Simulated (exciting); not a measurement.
Consider ZrS2, space group P-3m1.

```cif
data_structure
_symmetry_space_group_name_H-M 'P 1'
_symmetry_Int_Tables_number 1
_cell_length_a 3.6300
_cell_length_b 3.6300
_cell_length_c 5.8500
_cell_angle_alpha 90.000
_cell_angle_beta 90.000
_cell_angle_gamma 120.000
_cell_volume 66.76
loop_
_atom_site_label
_atom_site_type_symbol
_atom_site_fract_x
_atom_site_fract_y
_atom_site_fract_z
_atom_site_occupancy
Zr1 Zr 0.00000 0.00000 0.00000 1
S2 S 0.66667 0.33333 0.75080 1
S3 S 0.33333 0.66667 0.24920 1
```

Absorber: atom 1, with 6 S at 2.55 Å (octahedral, site symmetry -3m). Method: exciting, all-electron LAPW+lo, LDA, exchange and screened direct term (singlet BSE), 5×5×2 shifted k points, 30 conduction bands, |G+q| up to 3 bohr⁻¹ (2 in the exchange term), full RPA screening with nempty = 55, Lorentzian half width 0.79 eV.

**Question.** Predict the Zr L₃ near-edge structure at this level.

Bound core exciton? Yes on this mesh: the first bright state (over 5 % of the brightest) lies at -1.13 eV from the Kohn–Sham onset. Maxima (height): -1.1 eV (1.00), 1.3 eV (0.71) and 9.6 eV (0.18).

Energy from the Kohn–Sham onset, core level to the lowest empty state found on the meshes used; Im ε in relative units:

```csv
E (eV),Im ε
-7.0,0.03
-6.5,0.03
-6.0,0.04
-5.5,0.04
-5.0,0.05
-4.5,0.06
-4.0,0.08
-3.5,0.11
-3.0,0.17
-2.5,0.26
-2.0,0.44
-1.5,0.78
-1.0,0.99
-0.5,0.77
0.0,0.63
0.5,0.65
1.0,0.70
1.5,0.70
2.0,0.63
2.5,0.44
3.0,0.28
3.5,0.20
4.0,0.16
4.5,0.14
5.0,0.12
5.5,0.11
6.0,0.11
6.5,0.11
7.0,0.12
7.5,0.13
8.0,0.15
8.5,0.16
9.0,0.17
9.5,0.18
10.0,0.17
10.5,0.16
11.0,0.14
11.5,0.13
12.0,0.12
12.5,0.11
13.0,0.10
13.5,0.09
14.0,0.09
14.5,0.08
15.0,0.08
15.5,0.09
16.0,0.10
16.5,0.11
17.0,0.10
17.5,0.09
18.0,0.08
18.5,0.09
19.0,0.09
19.5,0.09
20.0,0.09
20.5,0.09
21.0,0.09
```

Binding energies aren't converged on 50 k points, and fine structure above the first lines is partly noise of the mesh. Exchange and the short-range direct term aren't converged in the kernel cutoff. The zero comes from the unshifted 5×5×2 ground-state mesh; it is exact only where the band minimum lies on that mesh. The conduction states carry no spin here, so the exchange coupling to the spinor core hole is only partly held. This core level is treated alone, with no coupling to its spin–orbit partner. The structure is a published determination, not relaxed.

Measured cost of this study's runs, whether or not they are used above (exciting, LDA, LAPW, ZrS2, 3 atoms, k-mesh 5×5×2), all on 4 MPI ranks of Arm Neoverse V2, shared host:

| run | empty bands | runs | wall time |
| --- | --- | --- | --- |
| SCF | – | 2 | 15 to 18 s each |
| core-level BSE | 30 | 1 | 12 min |

Each time is that of one step. Some steps read the files of earlier runs, which need not all be listed here.

[Banner, clock and machine lines of the logs are left out without a mark of their own.]

[Logs are printed without paths, hosts, clocks, repeated set-up lines and the standing remarks that a program may print on its own settings, such as how far it seeks lower states.]

[Hosts, paths, dates, database ids (printed as entryN), source tags and the programs' standing remarks are cut or masked in the printed files.]
